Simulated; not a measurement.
## Bi_P in AgP2 (P2_1/c), charge −1

Wanted: the geometry of Bi_P at charge −1 in AgP2 (P2_1/c), and the states that it brings. We take a cell of 48 host atoms with 1 P taken out and 1 Bi put in.

Main program and level: unnamed code; plane-wave PAW DFT, PBEsol and LDA; relaxation and single points of a defect supercell at fixed charge in a uniform background.

### 1. Set-up

The cell holds 48 atoms: 16 Ag, 31 P and 1 Bi. Cell: a = 12.702 Å, b = 9.214 Å, c = 12.702 Å, α = 114.0°, β = 133.4°, γ = 91.4°. It derives from AgP2 (space group P2_1/c). Nearest the centre at fractional (0.258, 0.505, 0.345): Bi30 at 0.00 Å, P37 at 2.20 Å, P34 at 2.21 Å, P21 at 2.23 Å, Ag16 at 2.46 Å, P46 at 3.31 Å, P25 at 3.47 Å, P27 at 3.47 Å. The cell carries charge −1.

Screening for the image-charge correction: ε∞ = principal values (14.66, 15.66, 16.75), ε0 = (15.10, 17.79, 16.13), computed on the host (DFPT, PBEsol).

The cell's shortest repeat is 9.2 Å.

The run is spin-polarised, with the moment locked to 1 μB.

### 2. Relaxing the atoms, PBEsol

Each atom starts 0.05 Å or so off its site in a random direction. Forces are taken at the zone centre alone. The cell holds 1 electron more than the neutral one, with a uniform background that keeps it neutral on the whole. The electron count is odd, so at least one spin is unpaired; this run locks the moment at 1 μB.

Input file qm1_M1.relax/input.yaml:

```yaml
crystal:
  lattice:
    - [-9.24036559, 5.0204456, 7.12328091]
    - [3.04532869, -5.0204456, 7.10123043]
    - [9.24036559, 5.0204456, -7.12328091]
  atoms:
    - { symbol: Ag, position: [0.07277896, 0.47943383, 0.45230513] }
    - { symbol: Ag, position: [0.07277896, 0.97943383, 0.95230513] }
    - { symbol: Ag, position: [0.57277896, 0.47943383, 0.95230513] }
    - { symbol: Ag, position: [0.57277896, 0.97943383, 0.45230513] }
    - { symbol: Ag, position: [0.4728713, 0.27056617, 0.34334513] }
    - { symbol: Ag, position: [0.4728713, 0.77056617, 0.84334513] }
    - { symbol: Ag, position: [0.9728713, 0.27056617, 0.84334513] }
    - { symbol: Ag, position: [0.9728713, 0.77056617, 0.34334513] }
    - { symbol: Ag, position: [0.42722104, 0.02056617, 0.54769487] }
    - { symbol: Ag, position: [0.42722104, 0.52056617, 0.04769487] }
    - { symbol: Ag, position: [0.92722104, 0.02056617, 0.04769487] }
    - { symbol: Ag, position: [0.92722104, 0.52056617, 0.54769487] }
    - { symbol: Ag, position: [0.0271287, 0.22943383, 0.65665487] }
    - { symbol: Ag, position: [0.0271287, 0.72943383, 0.15665487] }
    - { symbol: Ag, position: [0.5271287, 0.22943383, 0.15665487] }
    - { symbol: Ag, position: [0.5271287, 0.72943383, 0.65665487] }
    - { symbol: P, position: [0.16018858, 0.25489508, 0.49687792] }
    - { symbol: P, position: [0.16018858, 0.75489508, 0.99687792] }
    - { symbol: P, position: [0.66018858, 0.25489508, 0.99687792] }
    - { symbol: P, position: [0.66018858, 0.75489508, 0.49687792] }
    - { symbol: P, position: [0.24198285, 0.49510492, 0.15529351] }
    - { symbol: P, position: [0.24198285, 0.99510492, 0.65529351] }
    - { symbol: P, position: [0.74198285, 0.49510492, 0.65529351] }
    - { symbol: P, position: [0.74198285, 0.99510492, 0.15529351] }
    - { symbol: P, position: [0.33981142, 0.24510492, 0.50312208] }
    - { symbol: P, position: [0.33981142, 0.74510492, 0.00312208] }
    - { symbol: P, position: [0.83981142, 0.24510492, 0.00312208] }
    - { symbol: P, position: [0.83981142, 0.74510492, 0.50312208] }
    - { symbol: P, position: [0.25801715, 0.00489508, 0.84470649] }
    - { symbol: P, position: [0.25801715, 0.50489508, 0.34470649] }
    - { symbol: P, position: [0.75801715, 0.00489508, 0.34470649] }
    - { symbol: P, position: [0.75801715, 0.50489508, 0.84470649] }
    - { symbol: P, position: [0.03504972, 0.01549928, 0.74790175] }
    - { symbol: P, position: [0.03504972, 0.51549928, 0.24790175] }
    - { symbol: P, position: [0.53504972, 0.01549928, 0.24790175] }
    - { symbol: P, position: [0.53504972, 0.51549928, 0.74790175] }
    - { symbol: P, position: [0.23240247, 0.23450072, 0.26955044] }
    - { symbol: P, position: [0.23240247, 0.73450072, 0.76955044] }
    - { symbol: P, position: [0.73240247, 0.23450072, 0.76955044] }
    - { symbol: P, position: [0.73240247, 0.73450072, 0.26955044] }
    - { symbol: P, position: [0.46495028, 0.48450072, 0.25209825] }
    - { symbol: P, position: [0.46495028, 0.98450072, 0.75209825] }
    - { symbol: P, position: [0.96495028, 0.48450072, 0.75209825] }
    - { symbol: P, position: [0.96495028, 0.98450072, 0.25209825] }
    - { symbol: P, position: [0.26759753, 0.26549928, 0.73044956] }
    - { symbol: P, position: [0.26759753, 0.76549928, 0.23044956] }
    - { symbol: P, position: [0.76759753, 0.26549928, 0.23044956] }
    - { symbol: P, position: [0.76759753, 0.76549928, 0.73044956] }
  supercell: [1, 1, 1]
  defects: [{ substitution: { at: 29, symbol: Bi } }]
total_charge: -1
basis:
  ecutwfc: 420
  xc_grid: 2
hamiltonian:
  xc: pbesol
kpoints:
  mp_grid: { grid: [1, 1, 1] }
magnetization:
  spin_polarized: true
  initial_magnetization: 1
  spin_locking: { lock_magnetization: hard }
scf:
  occupations: { method: fixed }
  max_iter: 100
output:
  forces: true
  charged_corrections:
    epsilon: [[14.66, 0.0, -0.04], [0.0, 16.75, 0.0], [-0.04, 0.0, 15.66]]
    static_epsilon: [15.1, 17.79, 16.13]
relax:
  f_tol: 0.02
  max_steps: 80
  random_displacement: { amplitude: 0.05, seed: 2217 }
checkpoint:
  write: "../qm1_M1.relax.run"
  compress: false
  write_wavefunctions: true
  write_every: 100000
```

Command:

```console
$ dft run input.yaml --threads 4 --pin off --max-ram 6594MiB --backend cpu --events-out ev --progress --plain --runs-dir out
```

Numbers of over 12 decimals in the logs are rounded to 6 here.

What it wrote:

```text
[... repeated set-up lines and file paths are left out, and long positions are rounded to six places ...]
Engine: dft, x86_64-unknown-linux-gnu
Pseudopotentials: kind: paw
Pseudopotential: Ag, paw, valence charge 19, recommended cutoff 420 eV (normal), Ag.paw
Pseudopotential: P, paw, valence charge 5, recommended cutoff 420 eV (normal), P.paw
Pseudopotential: Bi, paw, valence charge 15, recommended cutoff 420 eV (normal), Bi.paw
Functional definition: PBEsol
  exchange = pbesol_x
  correlation = pbesol_c
Crystal: 48 atoms, lattice volume = 876.677 Å³
Basis set: ecut = 420 eV, 17181 PW (Γ), exchange–correlation on 180×128×180 points (8 copies of the dense FFT grid, shifted against one another)
Bands: 286, of which v1, the nominal top of the filled ones, is band 238 counted from 1 (237 counted from 0)
Symmetry: 1 space group operations
k-points: 1
Non-local potential: Ag, projectors of the file, l = 0: 3, l = 1: 2, l = 2: 2, l = 3: 1
Non-local potential: P, projectors of the file, l = 0: 2, l = 1: 2, l = 2: 2
Non-local potential: Bi, projectors of the file, l = 0: 2, l = 1: 2, l = 2: 2, l = 3: 2
PAW form: soft (Blöchl's): semilocal exchange-correlation on the pseudo side does not see the compensation charge
PAW frozen core: Ag, regenerated for the run's functional, and the local potential with it (the file was generated under x = pbe(κ = 0.804, μ = 0.219515), c = pbe(β = 0.066725))
PAW frozen core: P, regenerated for the run's functional, and the local potential with it (the file was generated under x = pbe(κ = 0.804, μ = 0.219515), c = pbe(β = 0.066725))
PAW frozen core: Bi, regenerated for the run's functional, and the local potential with it (the file was generated under x = pbe(κ = 0.804, μ = 0.219515), c = pbe(β = 0.066725))
PAW one-centre angular grid: Ag, 590 points (default); XC on 64 Gauss nodes
PAW one-centre angular grid: P, 110 points (default); XC on 64 Gauss nodes
PAW one-centre angular grid: Bi, 590 points (default); XC on 64 Gauss nodes
Initial density: superposition of atomic densities (chi_scale 0.1, normalization cell)
Starting moments: Σ|m| = 1 μB on 48 of 48 sites
Initial wavefunctions: pseudopotential atomic-orbital guess
Functional: x = pbesol(κ = 0.804, μ = 0.123457), c = pbesol(β = 0.046)
SCF iter   1: F=—  HF=-155540.046645 eV  |F-HF|=—  |Δ(HF+E_count)|=         —  Δρ=4.10e-2 (↑4.10e-2 ↓4.04e-2)  dr2=7.75e1  dr2_m=6.54e-3  M=1.000 μB ∫|m|=1.008 μB  β_m=0.30  ethr=3.10e-3  ⟨swp⟩=6.0  Hψ=2083  notcnv=0  defer=89
preconditioner: auto → Resta (q_TF=auto, 2.463 Å⁻¹)  ε∞=9.6  [insulator: Δε(μ)=0.066 eV  Ē_g=7.843 eV  n_scr=214 (ndim 8)  ℏωp=23.0 eV  f_vac=0.000  ε∞_Penn≈9.6]
spin=Collinear: Resta preconditioning applied to the charge; magnetization (m = ρ↑ − ρ↓) channel mixes plain (no charge-response kernel on spin).
SCF iter   2: F=—  HF=-155527.067071 eV  |F-HF|=—  |Δ(HF+E_count)|=    1.30e1  Δρ=1.78e-2 (↑1.78e-2 ↓1.75e-2)  dr2=1.31e1  dr2_m=3.93e-3  M=1.000 μB ∫|m|=1.014 μB  β_m=0.38  ethr=3.10e-3  ⟨swp⟩=3.0  Hψ=902  notcnv=0  defer=89
SCF iter   3: F=—  HF=-155524.194538 eV  |F-HF|=—  |Δ(HF+E_count)|=    2.87e0  Δρ=8.61e-3 (↑8.54e-3 ↓8.61e-3)  dr2=1.98e0  dr2_m=1.38e-3  M=1.000 μB ∫|m|=1.040 μB  β_m=0.63  ethr=2.75e-3  ⟨swp⟩=3.0  Hψ=910  notcnv=0  defer=84
SCF iter   4: F=—  HF=-155523.669070 eV  |F-HF|=—  |Δ(HF+E_count)|=   5.25e-1  Δρ=1.78e-3 (↑1.74e-3 ↓1.78e-3)  dr2=1.55e-1  dr2_m=3.09e-5  M=1.000 μB ∫|m|=1.097 μB  β_m=0.75  ethr=4.18e-4  ⟨swp⟩=3.0  Hψ=851  notcnv=0  defer=93
SCF iter   5: F=—  HF=-155523.640466 eV  |F-HF|=—  |Δ(HF+E_count)|=   2.86e-2  Δρ=4.99e-4 (↑4.88e-4 ↓4.99e-4)  dr2=1.14e-2  dr2_m=2.20e-6  M=1.000 μB ∫|m|=1.099 μB  β_m=0.78  ethr=3.27e-5  ⟨swp⟩=2.0  Hψ=907  notcnv=0  defer=93
SCF iter   6: F=—  HF=-155523.640200 eV  |F-HF|=—  |Δ(HF+E_count)|=   2.67e-4  Δρ=2.14e-4 (↑2.14e-4 ↓2.13e-4)  dr2=1.65e-3  dr2_m=2.27e-7  M=1.000 μB ∫|m|=1.102 μB  β_m=0.83  ethr=2.40e-6  ⟨swp⟩=2.0  Hψ=973  notcnv=0  defer=93
SCF iter   7: F=—  HF=-155523.640560 eV  |F-HF|=—  |Δ(HF+E_count)|=   3.61e-4  Δρ=6.89e-5 (↑6.87e-5 ↓6.89e-5)  dr2=1.82e-4  dr2_m=1.58e-8  M=1.000 μB ∫|m|=1.102 μB  β_m=0.88  ethr=3.48e-7  ⟨swp⟩=3.0  Hψ=971  notcnv=0  defer=93
SCF iter   8: F=—  HF=-155523.640592 eV  |F-HF|=—  |Δ(HF+E_count)|=   3.14e-5  Δρ=2.62e-5 (↑2.56e-5 ↓2.62e-5)  dr2=2.68e-5  dr2_m=5.55e-9  M=1.000 μB ∫|m|=1.102 μB  β_m=0.90  ethr=3.82e-8  ⟨swp⟩=3.0  Hψ=996  notcnv=0  defer=93
SCF iter   9: F=-155523.640588 eV  HF=-155523.640593 eV  |F-HF|=5.24e-6  |Δ(HF+E_count)|=   1.61e-6  Δρ=1.40e-5 (↑1.38e-5 ↓1.40e-5)  dr2=7.05e-6  dr2_m=1.45e-9  M=1.000 μB ∫|m|=1.102 μB  ethr=2.11e-9  ⟨swp⟩=4.0  Hψ=1797  notcnv=0
SCF 1 converged in 9 iterations: F = -155523.640588 eV  dr2 = 7.05e-6
  greatest PAW one-centre occupation: 1.001 electrons in one spin orbital (limit 2), on the Ag atom at site 0 (counted from 0), in its partial waves of l = 0
relax step   1: F+E_penalty+E_count = -155523.64058817 eV  Δ(F+E_penalty+E_count) = +0.000e0 eV  max|allowed force component| = 6.624e0 eV/Å  Δτ_max = 0.0000 Å  (9 SCF iters, dr2 threshold 1.00e-5 eV, accepted)
[... the SCF cycles and remarks between the steps are left out from here to the last step ...]
relax step   2: F+E_penalty+E_count = -155527.54583130 eV  Δ(F+E_penalty+E_count) = -3.905e0 eV  max|allowed force component| = 1.805e0 eV/Å  Δτ_max = 0.1983 Å  (5 SCF iters, dr2 threshold 1.00e-4 eV, accepted)
relax step   3: F+E_penalty+E_count = -155528.47232597 eV  Δ(F+E_penalty+E_count) = -9.265e-1 eV  max|allowed force component| = 6.826e-1 eV/Å  Δτ_max = 0.1948 Å  (5 SCF iters, dr2 threshold 1.00e-4 eV, accepted)
relax step   4: F+E_penalty+E_count = -155528.75419236 eV  Δ(F+E_penalty+E_count) = -2.819e-1 eV  max|allowed force component| = 5.401e-1 eV/Å  Δτ_max = 0.2000 Å  (6 SCF iters, dr2 threshold 3.46e-5 eV, accepted)
relax step   5: F+E_penalty+E_count = -155528.90253193 eV  Δ(F+E_penalty+E_count) = -1.483e-1 eV  max|allowed force component| = 1.254e-1 eV/Å  Δτ_max = 0.1687 Å  (5 SCF iters, dr2 threshold 4.17e-5 eV, accepted)
relax step   6: F+E_penalty+E_count = -155528.88970134 eV  Δ(F+E_penalty+E_count) = +1.283e-2 eV  max|allowed force component| = 2.239e-1 eV/Å  Δτ_max = 0.1298 Å  (8 SCF iters, dr2 threshold 9.83e-7 eV, rejected (line search))
relax step   7: F+E_penalty+E_count = -155528.92291431 eV  Δ(F+E_penalty+E_count) = -2.038e-2 eV  max|allowed force component| = 2.820e-2 eV/Å  Δτ_max = 0.0632 Å  (9 SCF iters, accepted)
relax step   8: F+E_penalty+E_count = -155528.92676760 eV  Δ(F+E_penalty+E_count) = -3.853e-3 eV  max|allowed force component| = 2.666e-2 eV/Å  Δτ_max = 0.0439 Å  (7 SCF iters, accepted)
relax step   9: F+E_penalty+E_count = -155528.92631831 eV  Δ(F+E_penalty+E_count) = +4.493e-4 eV  max|allowed force component| = 6.272e-2 eV/Å  Δτ_max = 0.0468 Å  (8 SCF iters, rejected (line search))
relax step  10: F+E_penalty+E_count = -155528.92742456 eV  Δ(F+E_penalty+E_count) = -6.570e-4 eV  max|allowed force component| = 6.289e-2 eV/Å  Δτ_max = 0.0234 Å  (7 SCF iters, accepted)
relax step  11: F+E_penalty+E_count = -155528.92835139 eV  Δ(F+E_penalty+E_count) = -9.268e-4 eV  max|allowed force component| = 1.112e-2 eV/Å  Δτ_max = 0.0175 Å  (5 SCF iters, dr2 threshold 3.54e-6 eV, accepted)
iter 1 solved again at ethr=9.29e-11 eV; its pass at ethr=3.10e-3 eV (dr2=4.41e-7 eV) is discarded
SCF iter   1: F=—  HF=-155528.928351 eV  |F-HF|=—  |Δ(HF+E_count)|=         —  Δρ=3.27e-6 (↑3.27e-6 ↓3.17e-6)  dr2=4.41e-7  dr2_m=2.05e-9  M=1.000 μB ∫|m|=1.108 μB  β_m=0.30  ethr=9.29e-11  ⟨swp⟩=1.0  Hψ=1496  notcnv=0  defer=93
SCF iter   2: F=—  HF=-155528.928351 eV  |F-HF|=—  |Δ(HF+E_count)|=   9.95e-9  Δρ=2.53e-6 (↑2.53e-6 ↓2.45e-6)  dr2=2.86e-7  dr2_m=1.23e-9  M=1.000 μB ∫|m|=1.108 μB  β_m=0.65  ethr=9.29e-11  ⟨swp⟩=1.0  Hψ=493  notcnv=0  defer=93
SCF iter   3: F=-155528.928351 eV  HF=-155528.928351 eV  |F-HF|=5.36e-9  |Δ(HF+E_count)|=   1.98e-8  Δρ=5.90e-7 (↑5.83e-7 ↓5.90e-7)  dr2=1.74e-8  dr2_m=1.47e-11  M=1.000 μB ∫|m|=1.108 μB  ethr=2.11e-11  ⟨swp⟩=2.0  Hψ=1655  notcnv=0
SCF 12 converged in 3 iterations: F = -155528.928351 eV  dr2 = 1.74e-8
relax step  12: F+E_penalty+E_count = -155528.92835146 eV  Δ(F+E_penalty+E_count) = -6.999e-8 eV  max|allowed force component| = 1.114e-2 eV/Å  Δτ_max = 0.0000 Å  (3 SCF iters, accepted)
NSCF: frozen V_eff on 1 k-points
the band table was solved once a step of the walk had ended and its energy, with any forces and stress, was formed, with the checks that follow a solve (2345 applications of the Hamiltonian). They found nothing against the state; [...]
SCF converged after 3 iterations
Magnetization: 1.0000 μB (238.0000 up, 237.0000 down)
Absolute magnetization: 1.1204 μB (∫|ρ↑−ρ↓|, with the PAW one-centre terms)
Spin contamination: 0.0007 ħ² per cell (⟨S²⟩ above its minimum at these occupations)
Per-site moments (μB) at R_I (Å): [(0.00883291, 1.015911), (0.0044527, 1.009502), (0.00392644, 1.005662), [... 45 left out ...]
Free energy (F): -155528.928351 eV
Harris-Foulkes:  -155528.928351 eV  (|F-HF|=5.36e-9)
Internal energy: -155528.928351 eV  (E = F + TS)
E sigma→0 (E₀):  -155528.928351 eV
Fermi energy:    11.585869 (↑ 11.585869, ↓ 10.600399) eV
--- Per-component energies (eV) ---
  E_band       = -5246.423174
  E_kinetic    = 10955.481354
  E_local      = -57549.898007  (includes V_loc(G=0)·N_el)
  E_nonlocal   = 2930.282814
  E_hartree    = 25658.442108
  E_xc         = -5002.940896
  E_vxc        = -5805.797896  (∫ρ·V_xc dr)
  E_paw        = -89035.441683  (= ΣΔE_a)
  E_vpaw       = -7093.376425  (= ΣTr[D̂ρ^β])
  E_aug_tail   = 0.004319  (compensation charges beyond the density's cutoff)
  E_ewald      = -43491.540916
  E_core_change = 6.682555  (= ΣΔE_core)
  E_smearing   = -0.000000  (= −TS)
  E_closure    = 0.000000  (closes the sum)
  E_deformation_potential = -16.212025  (in the stress; not in F)
  Σ components = -155528.928351   (vs F -155528.928351, Δ=0.00e0)
--- Forces (eV/Å), atoms counted from 1 ---
  atom   1  Ag    -0.00066328    -0.00426005    -0.00200434
  atom   2  Ag    -0.00011521     0.00200578     0.00139828
  [... 2 atoms left out ...]
  atom   5  Ag     0.00302218    -0.00059657    -0.00167025
  [... 10 atoms left out ...]
  atom  16  Ag    -0.00113646     0.00146865     0.00068633
  [... 4 atoms left out ...]
  atom  21  P     -0.00711687     0.00057656     0.00076726
  [... 3 atoms left out ...]
  atom  25  P     -0.00242484    -0.00612321    -0.00151447
  [... 1 atom left out ...]
  atom  27  P      0.00079344     0.00112830    -0.00447679
  [... 2 atoms left out ...]
  atom  30  Bi     0.00503754    -0.00192237    -0.00445658
  [... 3 atoms left out ...]
  atom  34  P     -0.00310260     0.00167318    -0.00242217
  [... 2 atoms left out ...]
  atom  37  P     -0.00528625    -0.00501523    -0.00122459
  [... 8 atoms left out ...]
  atom  46  P     -0.00045710     0.00693585    -0.00537912
  [... 2 atoms left out ...]
  max |Σ_I F_I| component: 1.90e-5 eV/Å
--- Charged-cell corrections in eV (Makov–Payne, q = -1.000 e, ε = [15.100, 17.790, 16.130]) ---
  F (periodic)     = -155528.928351  (uncorrected; the corrections below are reported, never added to it)
  E_corr1          = +0.127896  (monopole, q²α_M/2ε̄L, of the cell on which ε is isotropic)
  F Makov-Payne    = -155528.800455  (F + E_corr1; no measured alignment; for a localised charge, not one spread in a band: unchecked)
  no potential alignment in this run, which stands beside a crystal: run the host's input off dft write-host-input, and read the two finished runs by dft place-levels (neither reads a slab, a wire or a sheet, whose cell leaves a vacuum)
--- Band table (eV) ---
  k-point 0 ↑: bands = ["-81.3953", "-81.3675", "-81.3618", "-81.3223", [... 278 left out ...] "15.4866", "15.5334", "15.5891", "15.6366"]
  k-point 0 ↓: bands = ["-81.3901", "-81.3649", "-81.3569", "-81.3174", [... 278 left out ...] "15.5190", "15.5556", "15.6171", "15.6589"]
--- Relaxed structure (12 steps of the walk, 10 accepted, 0 SCFs on fresh bases) ---
  F+E_penalty+E_count = -155528.92835146 eV   max|allowed force component| = 1.114e-2 eV/Å
  atoms:
    - { symbol: Ag, position: [0.077706, 0.487024, 0.459549] }
    - { symbol: Ag, position: [0.084290, 0.999704, 0.961233] }
    [... 2 atoms left out ...]
    - { symbol: Ag, position: [0.473102, 0.259409, 0.336771] }
    [... 10 atoms left out ...]
    - { symbol: Ag, position: [0.611892, 0.786523, 0.763667] }
    [... 4 atoms left out ...]
    - { symbol: P, position: [0.235330, 0.497238, 0.135520] }
    [... 3 atoms left out ...]
    - { symbol: P, position: [0.345650, 0.232936, 0.511090] }
    [... 1 atom left out ...]
    - { symbol: P, position: [0.838602, 0.244236, 0.006169] }
    [... 2 atoms left out ...]
    - { symbol: Bi, position: [0.293470, 0.554234, 0.392910] }
    [... 3 atoms left out ...]
    - { symbol: P, position: [0.008358, 0.521879, 0.239235] }
    [... 2 atoms left out ...]
    - { symbol: P, position: [0.244928, 0.221750, 0.281331] }
    [... 8 atoms left out ...]
    - { symbol: P, position: [0.264682, 0.768745, 0.218852] }
    [... 2 atoms left out ...]
```

The job ended after 50 s (4 threads of AMD EPYC 9R45, shared host; peak memory 2 GiB).

The steps of the relaxation:

```csv
step,energy less that of the first step (eV),largest force component (eV/Å)
1,0.0000,6.6241
2,-3.9052,1.8047
3,-4.8317,0.6826
4,-5.1136,0.5401
5,-5.2619,0.1254
6,-5.2491,0.2239
7,-5.2823,0.0282
8,-5.2862,0.0267
9,-5.2857,0.0627
10,-5.2868,0.0629
11,-5.2878,0.0111
12,-5.2878,0.0111
```

Relaxation steps 6, 9 were tried and not accepted.

The atoms that moved most (Å, from the sites as typed, ahead of the random displacement, the mean shift of all atoms taken out):

```csv
atom,dx,dy,dz,length
Ag16,0.380,0.669,0.247,0.808
Bi30,0.268,0.166,0.260,0.409
P34,0.186,-0.216,-0.083,0.297
Ag6,-0.060,0.033,-0.224,0.234
P21,-0.114,-0.150,0.109,0.218
Ag9,-0.077,0.021,-0.195,0.211
P37,-0.045,0.179,-0.085,0.203
Ag8,-0.018,-0.201,0.010,0.202
```

The largest force component ends at 0.0111 eV/Å, within the tolerance of 0.02 eV/Å. The energy fell by 5.29 eV, counted from the randomly displaced start.

Neighbours of Bi30 at the end:

```csv
atom,distance (Å)
P34,2.602
P21,2.603
P37,2.636
Ag16,2.883
P46,3.378
Ag9,3.451
P42,3.455
Ag1,3.485
```

(Continued in part 2 of 2.)

[Logs are printed without paths, hosts, clocks, repeated set-up lines and the standing remarks that a program may print on its own settings, such as how far it seeks lower states.]

[Hosts, paths, dates, database ids (printed as entryN), source tags and the programs' standing remarks are cut or masked in the printed files.]

[A defect's name tells the site on which it was built; relaxed atoms can leave that site.]

[For some hosts the program warned that the k-mesh of the response run may be too coarse for force constants and the static dielectric constant; such warnings are not shown here.]
